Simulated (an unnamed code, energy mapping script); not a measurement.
# TiBr2: exchange couplings from total energies

How strongly do the moments of TiBr2 couple under PBE+U (3 eV)? The plan is to run several orders and fit a Heisenberg model.

Program: the unnamed code. Level of theory: PBE with U = 3 eV on Ti d, ortho-atomic projectors; plane waves, U on orthogonalised atomic orbitals unless named otherwise, collinear spin, no spin–orbit coupling. Results are calculated unless marked as measured.

The database entry behind the starting cell has ideal inner coordinates that were not refined, so it need not match the best structure at ambient conditions.

### 1. Starting point

Symmetry: P-3m1, No. 164, trigonal system. Conventional cell: a = 3.629 Å, b = 3.629 Å, c = 6.492 Å, α = 90.00°, β = 90.00°, γ = 120.00°. Ti has 6 Br at 2.65 Å nearest. Br has 3 Ti at 2.65 Å nearest. Farther neighbours and most contacts between anions are not listed.

As a file:

```cif
data_structure
_symmetry_space_group_name_H-M 'P-3m1'
_symmetry_Int_Tables_number 164
_cell_length_a 3.6290
_cell_length_b 3.6290
_cell_length_c 6.4920
_cell_angle_alpha 90.000
_cell_angle_beta 90.000
_cell_angle_gamma 120.000
_cell_volume 74.04
loop_
_atom_site_label
_atom_site_type_symbol
_atom_site_symmetry_multiplicity
_atom_site_Wyckoff_symbol
_atom_site_fract_x
_atom_site_fract_y
_atom_site_fract_z
_atom_site_occupancy
Ti1 Ti 1 a 0.00000 0.00000 0.00000 1
Br1 Br 2 d 0.33333 0.66667 0.25000 1
```

A Hubbard U penalises fractional filling of the shell. It raises the cost of virtual hops to the neighbours, so couplings that rest on such hops usually weaken.

### 2. A first run with parallel moments

One run in the crystal's own cell, under PBE with U = 2.85 eV on Ti d, ortho-atomic projectors, shows which elements keep a moment. Transition or f elements with 0.3 μB or more enter the spin model; moments induced on other atoms do not.

The input, input.yaml:

```yaml
crystal:
  lattice:
    - [3.629, 0.0, 0.0]
    - [-1.8145, 3.14280619, 0.0]
    - [0.0, 0.0, 6.492]
  atoms:
    - { symbol: Ti, position: [0.0, 0.0, 0.0], spin: 1.0 }
    - { symbol: Br, position: [0.333333333, 0.666666667, 0.25] }
    - { symbol: Br, position: [0.666666667, 0.333333333, 0.75] }
magnetization:
  spin_polarized: true
kpoints:
  mp_grid: { grid: [8, 8, 4] }
hamiltonian:
  xc: pbe
  hubbard:
    sites: [{ species: Ti, l: d, u_eff: 2.85 }]
    projectors: ortho-atomic
scf:
  occupations: { method: fermi_dirac, width: 0.05 }
output:
  eigenvalues: true
```

The run is started by

```
dft run input.yaml --threads 4 --pin off --max-ram 8192MiB --backend cpu --events-out ev --progress --plain --runs-dir out
```

Numbers of over 12 decimals in the logs are rounded to 6 here.

The log of the run:

```text
Engine: dft, aarch64-unknown-linux-gnu
Pseudopotentials: kind: paw
Pseudopotential: Ti, paw, valence charge 12, recommended cutoff 420 eV (normal), Ti.paw
Pseudopotential: Br, paw, valence charge 7, recommended cutoff 420 eV (normal), Br.paw
Functional definition: PBE
  parameter kappa = 0.804
  parameter beta = 0.066725
  exchange = pbe_x(kappa = kappa, mu = beta*pi^2/3)
  correlation = pbe_c(beta = beta)
Crystal: 3 atoms, lattice volume = 74.043 Å³
Basis set: ecut = 420 eV, 1449 PW (Γ)
Bands: 18, of which v1, the nominal top of the filled ones, is band 13 counted from 1 (12 counted from 0)
Symmetry: 12 space group operations
Space group: P-3m1 (ITA 164), of the structure as read, at distance tolerance 4.2e-5 Å
Magnetic group: BNS 164.85 (UNI 1315), of the structure as read, at distance tolerance 4.2e-5 Å
k-points: 35 of 256
Non-local potential: Ti, projectors of the file, l = 0: 3, l = 1: 2, l = 2: 3, l = 3: 1
Non-local potential: Br, projectors of the file, l = 0: 2, l = 1: 2, l = 2: 2
PAW form: soft (Blöchl's): semilocal exchange-correlation on the pseudo side does not see the compensation charge
PAW one-centre angular grid: Ti, 590 points (default); XC on 64 Gauss nodes
PAW one-centre angular grid: Br, 110 points (default); XC on 64 Gauss nodes
Initial density: superposition of atomic densities (chi_scale 0.1, normalization cell, long waves kept (reshape's long-wave potential 0.16 eV rms))
Starting moments: Σ|m| = 1 μB on 1 of 3 sites
Initial wavefunctions: pseudopotential atomic-orbital guess
Functional: x = pbe(κ = 0.804, μ = 0.219515), c = pbe(β = 0.066725)
SCF iter   1: F=—  HF=-8071.508674 eV  |F-HF|=—  |Δ(HF+E_count)|=         —  Δρ=1.18e-1 (↑1.18e-1 ↓4.68e-2)  dr2=4.87e1  dr2_m=1.11e0  M=2.026 μB ∫|m|=2.538 μB  β_m=1.00  ethr=3.10e-3  ⟨swp⟩=6.0  Hψ=6628  notcnv=0
preconditioner: auto → Kerker (q_TF=auto, 2.292 Å⁻¹)  [metal: Δε(μ)=0.011 eV  Ē_g=7.094 eV  σ=0.050 eV  W_gap=0.05  n_scr=22 (ndim 8)  ℏωp=18.3 eV  f_vac=0.012  D(μ)=4.63/eV (n_scr^D=36)]
spin=Collinear: Kerker preconditioning applied to the charge; magnetization (m = ρ↑ − ρ↓) channel mixes plain (no charge-response kernel on spin).
SCF iter   2: F=—  HF=-8067.639352 eV  |F-HF|=—  |Δ(HF+E_count)|=    3.87e0  Δρ=2.26e-2 (↑2.26e-2 ↓1.92e-2)  dr2=4.60e0  dr2_m=8.10e-2  M=2.000 μB ∫|m|=2.184 μB  β_m=0.30  ethr=3.10e-3  ⟨swp⟩=3.1  Hψ=3390  notcnv=0
SCF iter   3: F=—  HF=-8067.455833 eV  |F-HF|=—  |Δ(HF+E_count)|=   1.84e-1  Δρ=1.94e-2 (↑1.94e-2 ↓1.27e-2)  dr2=2.38e0  dr2_m=6.67e-2  M=2.000 μB ∫|m|=2.148 μB  β_m=0.30  ethr=3.10e-3  ⟨swp⟩=2.3  Hψ=1993  notcnv=0  defer=2
[...]
SCF iter  16: F=-8067.675429 eV  HF=-8067.675429 eV  |F-HF|=9.90e-10  |Δ(HF+E_count)|=   1.35e-8  Δρ=1.24e-6 (↑1.24e-6 ↓1.07e-6)  dr2=1.19e-8  dr2_m=8.90e-11  M=2.000 μB ∫|m|=2.064 μB  ethr=3.85e-10  ⟨swp⟩=5.4  Hψ=3870  notcnv=0
SCF 1 converged in 16 iterations: F = -8067.675429 eV  dr2 = 1.19e-8
[...]
Symmetry: 4 space group operations
k-points: 78 of 256
[...]
Starting moments: Σ|m| = 1 μB on 1 of 3 sites; this step starts from the density that it was given
[...]
spin=Collinear: Resta preconditioning applied to the charge; magnetization (m = ρ↑ − ρ↓) channel mixes plain (no charge-response kernel on spin).
[...]
SCF 2 converged in 4 iterations: F = -8067.675429 eV  dr2 = 8.98e-9
an SCF along what the orbitals of the run's state read of its open shells (or to have them read: on a GPU, or by another smearing), with 8 of the crystal's symmetry operations given up (78 k-points in place of 35), reached no lower state that the run goes on to. This is no proof of a minimum
the search or the solves at the SCF's close seem to have found levels that the self-consistency loop had missed (the run counts 1). By its estimate they hold under 1e-12 electrons; where the run keeps them, the occupations were computed again with them
SCF converged after 16 iterations
Magnetization: 2.0000 μB (14.0000 up, 12.0000 down)
Absolute magnetization: 2.0620 μB (∫|ρ↑−ρ↓|, with the PAW one-centre terms)
Spin contamination: 0.0065 ħ² per cell (⟨S²⟩ above its minimum at these occupations)
Per-site moments (μB) at R_I (Å): [(1.582218, 1.093242), (-0.000559994, 1.093242), (-0.000559994, 1.093242)]
Free energy (F): -8067.675429 eV
Harris-Foulkes:  -8067.675429 eV  (|F-HF|=9.90e-10)
Internal energy: -8067.675429 eV  (E = F + TS)
E sigma→0 (E₀):  -8067.675429 eV
Entropy (-TS):   -0.000000 eV (-0.000 meV/atom)
Fermi energy:    7.894815 eV
--- Per-component energies (eV) ---
  E_band       = -237.228700
  E_kinetic    = 542.981523
  E_local      = -1889.285270  (includes V_loc(G=0)·N_el)
  E_nonlocal   = 154.595121
  E_hartree    = 742.021622
  E_xc         = -627.436904
  E_vxc        = -330.289867  (∫ρ·V_xc dr)
  E_hubbard    = 1.092339  (on-site DFT+U / exact-exchange correction)
  E_vhub       = -1.770734  (the Hubbard potential's part of the band-sum identity)
  E_paw        = -5543.572355  (= ΣΔE_a)
  E_vpaw       = -197.505719  (= ΣTr[D̂ρ^β])
  E_aug_tail   = 0.000132  (compensation charges beyond the density's cutoff)
  E_ewald      = -1448.071637
  E_smearing   = -0.000000  (= −TS)
  E_closure    = 0.000000  (closes the sum)
  Σ components = -8067.675429   (vs F -8067.675429, Δ=0.00e0)
--- Band table (eV; the first three rows and the last of 70) ---
  k-point 0 ↑: bands = [... 9 lower, 4.4234, 4.9619, 4.9619, 5.9621, 5.9621, 8.5879, 10.0921, 10.0925, ... 1 higher]
  k-point 1 ↑: bands = [... 9 lower, 3.9316, 4.9169, 4.9169, 5.9591, 5.9591, 8.7557, 10.1482, 10.1482, ... 1 higher]
  k-point 2 ↑: bands = [... 9 lower, 3.9621, 4.8697, 4.8697, 5.9561, 5.9561, 8.8368, 10.2049, 10.2049, ... 1 higher]
  k-point 34 ↓: bands = [... 9 lower, 2.8721, 3.5460, 3.6166, 10.1210, 10.9095, 11.0469, 11.1890, 11.5023, ... 1 higher]
Occupation matrices written to <dir>
```

Run time: 11 s. Hardware: 4 threads of Arm Neoverse V1, shared host; peak memory 0.77 GiB.

Spin moment in the sphere by atom:

```csv
atom,spin moment in the sphere (μB)
Ti1,1.58
Br2,0.00
Br3,0.00
```

The run ends ferromagnetic; Ti carries the moments.

### 3. Seed run in the crystal's own cell

A corrected shell can settle in several orbital fillings. One parallel run, with an occupation width a fifth wider than the orders use, therefore is to supply the occupation matrices. All orders start from them.

input.yaml, the sections that differ from step 2:

```yaml
kpoints:
  mp_grid: { grid: [5, 5, 3] }
hamiltonian:
  xc: pbe
  hubbard:
    sites: [{ species: Ti, l: d, u_eff: 3.0 }]
    projectors: ortho-atomic
scf:
  occupations: { method: fermi_dirac, width: 0.06 }
# crystal, magnetization, output: as in step 2
```

The log of the run:

```text
[...]
Crystal: 3 atoms, lattice volume = 74.043 Å³
Basis set: ecut = 420 eV, 1449 PW (Γ)
Bands: 18, of which v1, the nominal top of the filled ones, is band 13 counted from 1 (12 counted from 0)
Symmetry: 12 space group operations
[...]
k-points: 12 of 75
[...]
Starting moments: Σ|m| = 1 μB on 1 of 3 sites
[...]
SCF iter   1: F=—  HF=-8071.279950 eV  |F-HF|=—  |Δ(HF+E_count)|=         —  Δρ=1.17e-1 (↑1.17e-1 ↓4.51e-2)  dr2=4.69e1  dr2_m=1.13e0  M=2.054 μB ∫|m|=2.544 μB  β_m=1.00  ethr=3.10e-3  ⟨swp⟩=6.0  Hψ=2293  notcnv=0
[...]
SCF iter  15: F=-8067.616096 eV  HF=-8067.616096 eV  |F-HF|=3.23e-8  |Δ(HF+E_count)|=   3.67e-7  Δρ=3.04e-6 (↑3.04e-6 ↓2.74e-6)  dr2=8.64e-8  dr2_m=1.03e-9  M=2.000 μB ∫|m|=2.065 μB  ethr=3.85e-10  ⟨swp⟩=4.3  Hψ=1603  notcnv=0
SCF 1 converged in 15 iterations: F = -8067.616096 eV  dr2 = 8.64e-8
[...]
Symmetry: 4 space group operations
k-points: 24 of 75
[...]
SCF 2 converged in 4 iterations: F = -8067.616096 eV  dr2 = 6.91e-9
[...]
SCF converged after 15 iterations
Magnetization: 2.0000 μB (14.0000 up, 12.0000 down)
Absolute magnetization: 2.0625 μB (∫|ρ↑−ρ↓|, with the PAW one-centre terms)
[...]
Per-site moments (μB) at R_I (Å): [(1.584869, 1.093242), (-0.0011107, 1.093242), (-0.0011107, 1.093242)]
Free energy (F): -8067.616096 eV
[...]
Internal energy: -8067.616096 eV  (E = F + TS)
E sigma→0 (E₀):  -8067.616096 eV
Entropy (-TS):   -0.000000 eV (-0.000 meV/atom)
Fermi energy:    7.876920 eV
[...]
--- Band table (eV; the first three rows and the last of 24) ---
  k-point 0 ↑: bands = [... 9 lower, 4.4289, 4.9676, 4.9676, 5.8789, 5.8789, 8.6398, 10.0977, 10.1249, ... 1 higher]
  k-point 1 ↑: bands = [... 9 lower, 3.9538, 4.8994, 4.8994, 5.8746, 5.8746, 8.8581, 10.2087, 10.2087, ... 1 higher]
  k-point 2 ↑: bands = [... 9 lower, 3.8746, 4.2756, 4.2997, 5.9529, 6.4253, 8.8537, 10.1202, 10.1967, ... 1 higher]
  k-point 11 ↓: bands = [... 9 lower, 3.1741, 3.4672, 3.6000, 9.9202, 10.9404, 11.1503, 11.3129, 11.6443, ... 1 higher]
Occupation matrices written to <dir>
```

The job ended after 3.7 s (4 threads; peak memory 0.47 GiB; 14 s of CPU time).

This step gave:

```yaml
final_state: ferromagnetic
electrons_in_the_corrected_shells: 2.769 e
largest_moment: 1.585 μB
```

### 4. Parallel start in cell A (6 atoms)

The parallel order is the zero of energy for this cell and mesh.

The input, input.yaml:

```yaml
crystal:
  lattice:
    - [-3.629, 0.0, 0.0]
    - [0.0, 6.28561238, 0.0]
    - [1.8145, -3.14280619, -6.492]
  atoms:
    - { symbol: Ti, position: [0.0, 0.0, 0.0], spin: 1.0 }
    - { symbol: Ti, position: [0.5, 0.5, 0.0], spin: 1.0 }
    - { symbol: Br, position: [0.875, 0.208333334, 0.75] }
    - { symbol: Br, position: [0.375, 0.708333333, 0.75] }
    - { symbol: Br, position: [0.125, 0.791666666, 0.25] }
    - { symbol: Br, position: [0.625, 0.291666667, 0.25] }
magnetization:
  spin_polarized: true
kpoints:
  mp_grid: { grid: [5, 3, 5] }
hamiltonian:
  xc: pbe
  hubbard:
    sites:
      - { species: Ti, l: d, u_eff: 3.0 }
      - { site: 0, l: d, u_eff: 3.0, starting_ns: [{ spin: up, occupation_matrix: ti1_major }, { spin: down, occupation_matrix: ti1_minor }] }
      - { site: 1, l: d, u_eff: 3.0, starting_ns: [{ spin: up, occupation_matrix: ti1_major }, { spin: down, occupation_matrix: ti1_minor }] }
    projectors: ortho-atomic
    occupation_matrices:
      ti1_major:
        matrix:
          - [0.078, 0.0, 0.0, 0.0, 0.0]
          - [0.0, 0.512, 0.0, 0.0, -0.399]
          - [0.0, 0.0, 0.512, -0.399, 0.0]
          - [0.0, 0.0, -0.399, 0.632, 0.0]
          - [0.0, -0.399, 0.0, 0.0, 0.632]
      ti1_minor:
        matrix:
          - [0.042, 0.0, 0.0, 0.0, 0.0]
          - [0.0, 0.111, 0.0, 0.0, 0.05]
          - [0.0, 0.0, 0.111, 0.05, 0.0]
          - [0.0, 0.0, 0.05, 0.069, 0.0]
          - [0.0, 0.05, 0.0, 0.0, 0.069]
scf:
  occupations: { method: fermi_dirac, width: 0.05 }
output:
  eigenvalues: true
  write_density: true
  write_potential: true
  elf: true
  volumetric_format: npy
```

The log of the run:

```text
[...]
Crystal: 6 atoms, lattice volume = 148.086 Å³
Basis set: ecut = 420 eV, 2901 PW (Γ)
Bands: 33, of which v1, the nominal top of the filled ones, is band 26 counted from 1 (25 counted from 0)
Symmetry: 8 space group operations
[...]
k-points: 24 of 75
[...]
Starting moments: Σ|m| = 2 μB on 2 of 6 sites
[...]
SCF iter   1: F=—  HF=-16144.389864 eV  |F-HF|=—  |Δ(HF+E_count)|=         —  Δρ=1.02e-1 (↑1.02e-1 ↓4.52e-2)  dr2=7.55e1  dr2_m=1.67e0  M=4.027 μB ∫|m|=4.160 μB  β_m=1.00  ethr=3.10e-3  ⟨swp⟩=7.8  Hψ=7583  notcnv=0
[...]
SCF iter  11: F=—  HF=-16135.234095 eV  |F-HF|=—  |Δ(HF+E_count)|=   7.20e-4  Δρ=6.85e-5 (↑6.85e-5 ↓3.82e-5)  dr2=2.76e-6  dr2_m=2.83e-6  M=4.000 μB ∫|m|=4.130 μB  β_m=0.30  ethr=3.78e-8  ⟨swp⟩=2.1  Hψ=2757  notcnv=0  defer=69
[...]
spin-set hold released at iteration 11 (settled: charge residual and site-moment steps within their bounds): the magnetisation degrees of freedom join the quasi-Newton model from the next iteration; the mixer history was flushed
SCF iter  12: F=—  HF=-16135.234466 eV  |F-HF|=—  |Δ(HF+E_count)|=   3.72e-4  Δρ=9.15e-5 (↑9.15e-5 ↓2.91e-5)  dr2=4.70e-6  dr2_m=4.10e-6  M=4.000 μB ∫|m|=4.130 μB  β_m=0.65  ethr=5.31e-9  ⟨swp⟩=2.5  Hψ=2976  notcnv=0  defer=69
[...]
SCF iter  15: F=-16135.234960 eV  HF=-16135.234960 eV  |F-HF|=1.56e-8  |Δ(HF+E_count)|=   1.00e-6  Δρ=4.59e-6 (↑4.59e-6 ↓2.33e-6)  dr2=4.73e-8  dr2_m=5.59e-9  M=4.000 μB ∫|m|=4.128 μB  ethr=1.92e-10  ⟨swp⟩=7.7  Hψ=7424  notcnv=0
SCF 1 converged in 15 iterations: F = -16135.234960 eV  dr2 = 4.73e-8
[...]
SCF converged after 15 iterations
Magnetization: 4.0000 μB (28.0000 up, 24.0000 down)
Absolute magnetization: 4.1242 μB (∫|ρ↑−ρ↓|, with the PAW one-centre terms)
[...]
Per-site moments (μB) at R_I (Å): [(1.584703, 1.093242), (1.584703, 1.093242), (-0.000885506, 1.093242), (-0.000885506, 1.093242), (-0.000885506, 1.093242), (-0.000885506, 1.093242)]
Free energy (F): -16135.234960 eV
[...]
Internal energy: -16135.234960 eV  (E = F + TS)
E sigma→0 (E₀):  -16135.234960 eV
Fermi energy:    7.880849 eV
[...]
--- Specified on-site occupations, and those of the state reported ---
  electrons in the specified blocks: 5.5360 specified, 5.5373 found
  site 0 (l=d) ↓: largest change of an orbital's occupation 0.0006; electrons 0.4020 specified, 0.4032 found; spectral distance 0.0006
[...]
site 1 (l=d) ↑: largest change of an orbital's occupation 0.0005; electrons 2.3660 specified, 2.3654 found; spectral distance 0.0005
[...]
--- Band table (eV; the first three rows and the last of 48) ---
  k-point 0 ↑: bands = [... 22 lower, 4.9667, 4.9669, 5.6884, 5.8791, 5.8793, 6.9962, 8.6399, 9.5716, ... 3 higher]
  k-point 1 ↑: bands = [... 22 lower, 4.9359, 4.9360, 5.7195, 5.8771, 5.8773, 7.0070, 8.7716, 9.5630, ... 3 higher]
  k-point 2 ↑: bands = [... 22 lower, 4.8838, 4.8839, 5.7658, 5.8739, 5.8740, 7.0238, 8.8805, 9.5470, ... 3 higher]
  k-point 23 ↓: bands = [... 22 lower, 3.8463, 4.1322, 9.3405, 9.5787, 10.9314, 10.9614, 11.1373, 11.1931, ... 3 higher]
Occupation matrices written to <dir>
```

The job ended after 7.7 s (4 threads; peak memory 0.6 GiB).

Spin moment in the sphere by atom:

```csv
atom,spin moment in the sphere (μB)
Ti1,1.58
Ti2,1.58
Br3,0.00
Br4,0.00
Br5,0.00
Br6,0.00
```

The run ends ferromagnetic.

Spin density in the ab plane at fractional z = 0.000, with atoms of Ti within 0.2 Å of it.

Ten even steps from '_' (0.0 e/Å³) to '@' (1.4 e/Å³), each cell a mean:
```
%%**--..______________..==##
++--::________________..::==
::..____________________....
____________________________
____________________________
____________________________
____________________________
____________________________
____________......__________
__________::--==--..________
________..==**##**--..______
________::++%%@@##==..______
________..==##%%**--..______
________..::==++--::________
__________....::..__________
____________________________
____________________________
____________________________
____________________________
____________________________
....______________________..
==--..________________..::--
##**--..______________..==**
@@##==..______________::++%%
```
Columns run along a (3.6 Å), rows up along b (6.3 Å). Atoms in or near the plane, at fractional coordinates: Ti at (0.00, 0.00), Ti at (0.50, 0.50).

ELF in the ab plane at fractional z = 0.000, with atoms of Ti within 0.2 Å of it. It is the smooth field of the valence electrons, not physical close to the nuclei.

Ten even steps from '0' (0.03) to '9' (0.60), each cell a mean:
```
37951011101795
99831122111599
87411133210147
21001234321001
00011233321000
11111122211111
33211111111123
43210011100123
33101356420123
22114899973012
11026964895101
11027920496101
11027953796101
21114999983012
32101478731113
43210012100123
33211000001123
22111111111112
11111233321111
11001234321001
64201233310135
99720122211489
47951011101797
04961011102892
```
Columns run along a (3.6 Å), rows up along b (6.3 Å). Atoms in or near the plane, at fractional coordinates: Ti at (0.00, 0.00), Ti at (0.50, 0.50).

(Part 1 of 2 ends here.)

[Logs and program files are shortened in this print: banners, set-up blocks, solver, clock and traceback lines can be left out without a mark of their own.]

[Logs are printed without paths, hosts, clocks, repeated set-up lines and the standing remarks that a program may print on its own settings, such as how far it seeks lower states.]

[Hosts, paths, dates, database ids (printed as entryN), source tags and the programs' standing remarks are cut or masked in the printed files.]

[Where a cell is said to come from a database of computed structures, the database is the Materials Project.]
